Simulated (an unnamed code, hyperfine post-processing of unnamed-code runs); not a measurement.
# Where the muon stops in SrWO4

Wanted: stable muon positions in SrWO4, their energies and their couplings to electrons and nuclei. The muon is a hydrogen atom in the runs.

Program: the unnamed code. Level of theory: DFT, PBE, plane-wave PAW, PAW set soft_2, spin-polarised where the cell is neutral, scalar-relativistic. Results are calculated unless marked as measured.

This is a report of a sequence of runs, with most program output left out.

## Step 1: The starting structure

The cell holds 25 atoms: 4 W, 4 Sr, 16 O and 1 H. Cell: a = 7.102 Å, b = 7.102 Å, c = 7.694 Å, α = 90.0°, β = 90.0°, γ = 65.6°. It derives from SrWO4. Nearest the centre at fractional (0.282, 0.286, 0.007): H25 at 0.00 Å, O9 at 2.11 Å, O13 at 2.15 Å, O16 at 2.19 Å, O12 at 2.22 Å, O19 at 2.38 Å, O22 at 2.43 Å, W1 at 2.58 Å. The cell carries charge +1.

## Step 2: Start at (0.282, 0.286, 0.007), cell charge +1

The muon is put into a void, 2.11 Å from the nearest atom. The cell has one electron fewer, as for a bare positive muon.

Input file input.yaml:

```yaml
crystal:
  lattice:
    - [-2.72011217, 2.72011217, 5.96992558]
    - [2.72011217, -2.72011217, 5.96992558]
    - [5.44022434, 5.44022434, 0.0]
  atoms:
    - { symbol: W, position: [0.5, 0.5, 0.0] }
    - { symbol: W, position: [0.0, 0.0, 0.5] }
    - { symbol: W, position: [0.0, 0.5, 0.25] }
    - { symbol: W, position: [0.5, 0.0, 0.75] }
    - { symbol: Sr, position: [0.0, 0.0, 0.0] }
    - { symbol: Sr, position: [0.5, 0.5, 0.5] }
    - { symbol: Sr, position: [0.5, 0.0, 0.25] }
    - { symbol: Sr, position: [0.0, 0.5, 0.75] }
[... 13 atom lines left out ...]
    - { symbol: O, position: [0.629708345, 0.036310275, 0.938865435] }
    - { symbol: O, position: [0.394143875, 0.771874745, 0.046699035] }
    - { symbol: O, position: [0.894143875, 0.271874745, 0.546699035] }
    - { symbol: H, position: [0.2822, 0.28587, 0.00735] }
total_charge: 1
kpoints:
  mp_grid: { grid: [2, 2, 2] }
scf:
  lower_state_search: "off"
  occupations: { method: fermi_dirac, width: 0.02 }
hamiltonian:
  xc: pbe
output:
  efg:
    contact_densities: true
    quadrupole_moments_barn: { Sr: 0.305, O: -0.02558 }
  forces: true
# [... lines on directions and stored grids left out ...]
relax:
  f_tol: 0.03
  max_steps: 35
```

Run with:

```bash
dft run input.yaml --threads 4 --pin off --max-ram 8192MiB --backend cpu --events-out ev --progress --plain --runs-dir out
```

Wall time 69 s (4 threads of Intel Xeon Platinum 8488C (Sapphire Rapids), shared host); peak memory 1.3 GiB; 4.1 min of CPU time.

Relaxation path:

```
step  energy less that of the first step (eV)  largest force component (eV/Å)
   1                                   0.0000                          1.7261
   2                                  -0.5073                          0.8008
   3                                  -1.0913                          2.0449
   4                                  -2.1223                          2.8324
   5                                  -2.5301                          4.2996
   6                                  -3.0266                          1.4245
   7                                  -3.1629                          0.3913
   8                                  -3.1924                          0.3350
   9                                  -3.2067                          0.2754
  10                                  -3.2182                          0.1319
  11                                  -3.2171                          0.1074
  12                                  -3.2200                          0.0242
```

Relaxation step 11 was tried and not accepted.

The atoms that moved most (Å):

```
atom      dx      dy      dz  length
 H25   0.268   0.125  -0.999   1.042
  O9  -0.319  -0.077   0.129   0.353
 O24  -0.192  -0.116   0.177   0.285
 O16   0.173   0.049   0.093   0.203
 Sr7  -0.026   0.118   0.084   0.147
 Sr5  -0.077  -0.029  -0.082   0.116
 O11  -0.062  -0.008   0.068   0.092
  W2  -0.052  -0.023   0.068   0.088
```

The relaxed structure:

```xyz
25
Lattice="-2.7201 2.7201 5.9699 2.7201 -2.7201 5.9699 5.4402 5.4402 0.0000" Properties=species:S:1:pos:R:3 pbc="T T T"
W     0.0084    0.0192    6.0256
W     2.6682    2.6971    0.0675
W     2.7177   -0.0021    2.9636
W     2.7823    5.4436    3.0087
Sr   -0.0769   -0.0289   -0.0820
Sr    2.7447    2.7341    5.9849
Sr   -0.0257    2.8382    3.0694
Sr    5.4429    2.6354    3.0045
O     1.1194    0.6968    2.1232
O     4.2103    3.4638    7.9778
O     1.8850    1.4303   11.0168
O     4.7279    4.1610    5.0117
O     0.7778    1.2916    5.0190
O     3.4811    3.9552   11.0183
O     1.2948    1.9661    7.9884
O     4.1750    4.7157    2.0869
O     4.1253    0.7720    7.0156
O     4.1574    6.2456    7.0194
O     2.0094   -1.2792    3.9442
O     2.0047    4.1693    4.0046
O     3.4592    1.2374    3.9867
O     3.4915    6.7476    4.0007
O     1.3039   -0.7429    7.0036
O     1.0900    4.5512    7.1382
H     0.3181    0.1546    2.3923
```

Nearest to the muon at the end: O 1.00 Å, O 1.84 Å, W 2.47 Å, Sr 2.51 Å, O 2.71 Å, O 2.71 Å. The second moment of the nuclear dipoles gives a zero-field width Δ of 0.019 μs⁻¹, carried by rare isotopes, so the decay isn't the Gaussian Kubo-Toyabe form.

## Step 3: Start at (0.282, 0.286, 0.007), neutral cell

The muon is put into a void, 2.11 Å from the nearest atom. The cell keeps the electron, as for muonium.

input.yaml: that of step 2 with these lines changed.

```diff
@@ -30,4 +30,5 @@
     - { symbol: O, position: [0.894143875, 0.271874745, 0.546699035] }
-    - { symbol: H, position: [0.2822, 0.28587, 0.00735] }
-total_charge: 1
+    - { symbol: H, position: [0.2822, 0.28587, 0.00735], spin: 0.8 }
+magnetization:
+  spin_polarized: true
 kpoints:
```

Elapsed: 66 s, on 4 threads; peak memory 1.5 GiB.

Relaxation path:

```
step  energy less that of the first step (eV)  largest force component (eV/Å)
   1                                   0.0000                          0.3295
   2                                  -0.0591                          0.2419
   3                                  -0.1097                          0.0756
   4                                  -0.1133                          0.0480
   5                                  -0.1150                          0.0233
```

The atoms that moved most (Å):

```
atom      dx      dy      dz  length
 H25  -0.049  -0.029  -0.256   0.262
  O9   0.109   0.025  -0.066   0.130
 O16  -0.105  -0.023  -0.065   0.125
 O15   0.068  -0.011   0.029   0.075
 O10  -0.064   0.013   0.029   0.071
 O13  -0.002   0.018   0.062   0.065
 O12   0.007  -0.015   0.062   0.064
  W3   0.053   0.000  -0.006   0.054
```

The relaxed structure:

```cif
data_structure
_symmetry_space_group_name_H-M 'P 1'
_symmetry_Int_Tables_number 1
_cell_length_a 7.1020
_cell_length_b 7.1020
_cell_length_c 7.6936
_cell_angle_alpha 90.000
_cell_angle_beta 90.000
_cell_angle_gamma 65.593
_cell_volume 353.37
loop_
_atom_site_label
_atom_site_type_symbol
_atom_site_fract_x
_atom_site_fract_y
_atom_site_fract_z
_atom_site_occupancy
W1 W 0.50378 0.50398 0.00032 1
W2 W 0.00177 0.00193 0.50028 1
W3 W 0.99458 0.50438 0.25490 1
W4 W 0.50426 0.99473 0.74570 1
Sr5 Sr 0.99992 0.00004 0.00029 1
Sr6 Sr 0.50083 0.50103 0.50030 1
Sr7 Sr 0.49845 0.00502 0.24994 1
Sr8 Sr 0.00491 0.49849 0.75074 1
O9 O 0.09263 0.23036 0.21560 1
O10 O 0.61537 0.72341 0.69866 1
O11 O 0.87003 0.96521 0.31263 1
O12 O 0.37343 0.47095 0.81036 1
O13 O 0.47077 0.37367 0.19030 1
O14 O 0.96520 0.87015 0.68796 1
O15 O 0.72325 0.61558 0.30192 1
O16 O 0.23022 0.09288 0.78496 1
O17 O 0.27340 0.89270 0.45038 1
O18 O 0.77580 0.39700 0.95428 1
O19 O 0.03468 0.63085 0.06520 1
O20 O 0.53600 0.13039 0.55932 1
O21 O 0.13027 0.53606 0.44128 1
O22 O 0.63077 0.03480 0.93539 1
O23 O 0.39682 0.77603 0.04629 1
O24 O 0.89248 0.27357 0.55017 1
H25 H 0.26258 0.26267 0.00019 1
```

Nearest to the muon at the end: O 2.12 Å, O 2.12 Å, O 2.43 Å, O 2.43 Å, O 2.49 Å, O 2.49 Å. The cell keeps 1.00 μB; muon coupling A_iso 4240 MHz.

## Step 4: Start at (-0.005, 0.290, 0.126), cell charge +1

The muon is put 0.94 Å from its nearest atom, a rough guess at a bonding site. The cell has one electron fewer, as for a bare positive muon.

input.yaml: that of step 3 with these lines changed.

```diff
@@ -30,5 +30,4 @@
     - { symbol: O, position: [0.894143875, 0.271874745, 0.546699035] }
-    - { symbol: H, position: [0.2822, 0.28587, 0.00735], spin: 0.8 }
-magnetization:
-  spin_polarized: true
+    - { symbol: H, position: [-0.00516, 0.28958, 0.12626] }
+total_charge: 1
 kpoints:
@@ -45,3 +44,2 @@
   forces: true
-# [... lines on directions and stored grids left out ...]
 relax:
```

The job ended after 62 s (4 threads; peak memory 1.3 GiB; 3.5 min of CPU time).

Step by step:

```
step  energy less that of the first step (eV)  largest force component (eV/Å)
   1                                   0.0000                          6.7245
   2                                  -1.2241                          1.2845
   3                                  -1.4885                          0.4883
   4                                  -1.5397                          0.3974
   5                                  -1.5892                          0.2754
   6                                  -1.6015                          0.1733
   7                                  -1.6057                          0.0664
   8                                  -1.6076                          0.0617
   9                                  -1.6095                          0.0690
  10                                  -1.6111                          0.0839
  11                                  -1.6127                          0.0505
  12                                  -1.6135                          0.0366
  13                                  -1.6137                          0.0129
```

The atoms that moved most (Å):

```
atom      dx      dy      dz  length
 H25   0.064  -0.344  -0.172   0.390
  W3   0.252  -0.123   0.242   0.370
  O9   0.218  -0.293  -0.012   0.365
 O11  -0.215   0.166  -0.176   0.323
 O15   0.174  -0.034   0.124   0.216
 Sr5  -0.190  -0.007  -0.076   0.204
 O18  -0.017   0.134   0.005   0.135
 O21  -0.021   0.120   0.024   0.124
```

Nearest to the muon at the end: O 1.05 Å, O 1.46 Å, W 2.24 Å, Sr 2.41 Å, O 2.66 Å, O 2.71 Å. The second moment of the nuclear dipoles gives a zero-field width Δ of 0.017 μs⁻¹, carried by rare isotopes, so the decay isn't the Gaussian Kubo-Toyabe form.

## Step 5: Start at (-0.057, 0.313, 0.101), neutral cell

The electron is added to the relaxed positive state, to see whether it binds there.

Input file input.yaml:

```yaml
crystal:
  lattice:
    - [-2.72011217, 2.72011217, 5.96992558]
    - [2.72011217, -2.72011217, 5.96992558]
    - [5.44022434, 5.44022434, 0.0]
  atoms:
    - { symbol: W, position: [0.5064631575, 0.4978519448, 0.0025580541] }
    - { symbol: W, position: [-0.0001024592, -0.0113623901, 0.4972431157] }
    - { symbol: W, position: [-0.0142621198, 0.5547226995, 0.261793077] }
    - { symbol: W, position: [0.5068041176, -0.0055980471, 0.7516312882] }
    - { symbol: Sr, position: [0.0103881142, -0.0230872072, -0.0180989959] }
    - { symbol: Sr, position: [0.5054750011, 0.5001906631, 0.5073769151] }
    - { symbol: Sr, position: [0.4874364756, 0.0158769288, 0.2484752776] }
    - { symbol: Sr, position: [0.0064391511, 0.4873647164, 0.749699067] }
[... 13 atom lines left out ...]
    - { symbol: O, position: [0.6351430293, 0.0344492522, 0.9397315759] }
    - { symbol: O, position: [0.3997865524, 0.7686017377, 0.050284304] }
    - { symbol: O, position: [0.8882722289, 0.2600083501, 0.5403758696] }
    - { symbol: H, position: [-0.05710909, 0.3127730306, 0.1005245082], spin: 0.8 }
magnetization:
  spin_polarized: true
kpoints:
  mp_grid: { grid: [2, 2, 2] }
scf:
  lower_state_search: "off"
  occupations: { method: fermi_dirac, width: 0.02 }
hamiltonian:
  xc: pbe
output:
  efg:
    contact_densities: true
    quadrupole_moments_barn: { Sr: 0.305, O: -0.02558 }
  forces: true
# [... lines on directions and stored grids left out ...]
relax:
  f_tol: 0.03
  max_steps: 35
```

Wall time 2.4 min (4 threads); peak memory 1.5 GiB; 8.5 min of CPU time.

Step by step:

```
step  energy less that of the first step (eV)  largest force component (eV/Å)
   1                                   0.0000                          1.6479
   2                                  -0.2339                          0.7716
   3                                  -0.3254                          0.6256
   4                                  -0.3662                          0.3382
   5                                  -0.3862                          0.1712
   6                                  -0.3821                          0.2673
   7                                  -0.3918                          0.0554
   8                                  -0.3926                          0.0614
   9                                  -0.3932                          0.0490
  10                                  -0.3934                          0.0150
  11                                  -0.3934                          0.0149
```

Relaxation step 6 was tried and not accepted.

The atoms that moved most (Å):

```
atom      dx      dy      dz  length
 H25   0.089   0.170  -0.008   0.192
  W3   0.013  -0.042   0.133   0.140
 O19  -0.075  -0.091  -0.010   0.119
  O9  -0.038   0.068   0.076   0.109
 O21   0.065   0.060  -0.014   0.090
 Sr6  -0.039  -0.059   0.016   0.072
 O18  -0.001  -0.030  -0.048   0.057
 Sr7  -0.013   0.009  -0.049   0.051
```

The relaxed structure:

```cif
data_structure
_symmetry_space_group_name_H-M 'P 1'
_symmetry_Int_Tables_number 1
_cell_length_a 7.1020
_cell_length_b 7.1020
_cell_length_c 7.6936
_cell_angle_alpha 90.000
_cell_angle_beta 90.000
_cell_angle_gamma 65.593
_cell_volume 353.37
loop_
_atom_site_label
_atom_site_type_symbol
_atom_site_fract_x
_atom_site_fract_y
_atom_site_fract_z
_atom_site_occupancy
W1 W 0.50346 0.49732 0.00156 1
W2 W 0.99796 0.98856 0.49923 1
W3 W 0.99185 0.57097 0.25917 1
W4 W 0.50699 0.99473 0.75016 1
Sr5 Sr 0.00995 0.98007 0.98502 1
Sr6 Sr 0.50499 0.50328 0.49838 1
Sr7 Sr 0.48539 0.00978 0.24810 1
Sr8 Sr 0.00634 0.48745 0.74895 1
O9 O 0.07408 0.27056 0.19918 1
O10 O 0.60969 0.72145 0.71138 1
O11 O 0.89448 0.91557 0.30317 1
O12 O 0.38151 0.45542 0.81112 1
O13 O 0.46148 0.37307 0.19109 1
O14 O 0.97433 0.85808 0.69084 1
O15 O 0.71604 0.63567 0.30806 1
O16 O 0.23415 0.10284 0.79506 1
O17 O 0.26770 0.90244 0.45432 1
O18 O 0.77937 0.37952 0.96123 1
O19 O 0.03459 0.63618 0.03810 1
O20 O 0.55437 0.11455 0.55875 1
O21 O 0.14312 0.52464 0.45946 1
O22 O 0.63336 0.03391 0.93976 1
O23 O 0.39522 0.77055 0.04585 1
O24 O 0.88478 0.25829 0.54400 1
H25 H 0.94964 0.30468 0.12429 1
```

Nearest to the muon at the end: O 1.00 Å, O 1.67 Å, W 2.28 Å, Sr 2.41 Å, O 2.66 Å, O 2.74 Å. The cell keeps 1.00 μB; muon coupling A_iso 39.48 MHz.

## Step 6: The sites together

```
start  cell charge  energy above the lowest of this charge (eV)  nearest atoms (Å)  A_iso (MHz)  Δ (μs⁻¹)
    1           +1                                         0.00     O 1.00, O 1.84            -     0.019
    1            0                                         0.55     O 2.12, O 2.12         4240         -
    2           +1                                         0.13     O 1.05, O 1.46            -     0.017
    2            0                                         0.00     O 1.00, O 1.67        39.48         -
```

## Step 7: Results

```
lowest site found, positive muon : O 1.00, O 1.84 Å; Δ 0.019 μs⁻¹
lowest site found, neutral cell  : O 1.00, O 1.67 Å; A_iso 39.48 MHz
muonium site, 0.55 eV higher     : O 2.12, O 2.12 Å; A_iso 4240 MHz
```

What this shows: The positive muon binds to one O at 1.00 Å. The lowest neutral state keeps 1 % of free muonium's measured coupling (4463 MHz, which PBE overshoots by a few per cent), so most of the spin lies away from the muon. In zero field the polarisation of the positive muon would relax on a scale of 1/Δ = 54 μs. Compact muonium, with 95 % of the free coupling, forms at a site 0.55 eV higher. Only a few starting points were tried, so a lower site may exist. The muon is held at rest: its zero-point motion, several tenths of an eV, can reorder sites and changes contact couplings. A charged cell sits in a uniform background, and the muon's images lie only 7.1 Å apart, which can shift site energies by tenths of an eV. Semilocal functionals tend to spread the electron of a neutral centre too far.

[Logs are printed without paths, hosts, clocks, repeated set-up lines and the standing remarks that a program may print on its own settings, such as how far it seeks lower states.]

[Hosts, paths, dates, database ids (printed as entryN), source tags and the programs' standing remarks are cut or masked in the printed files.]
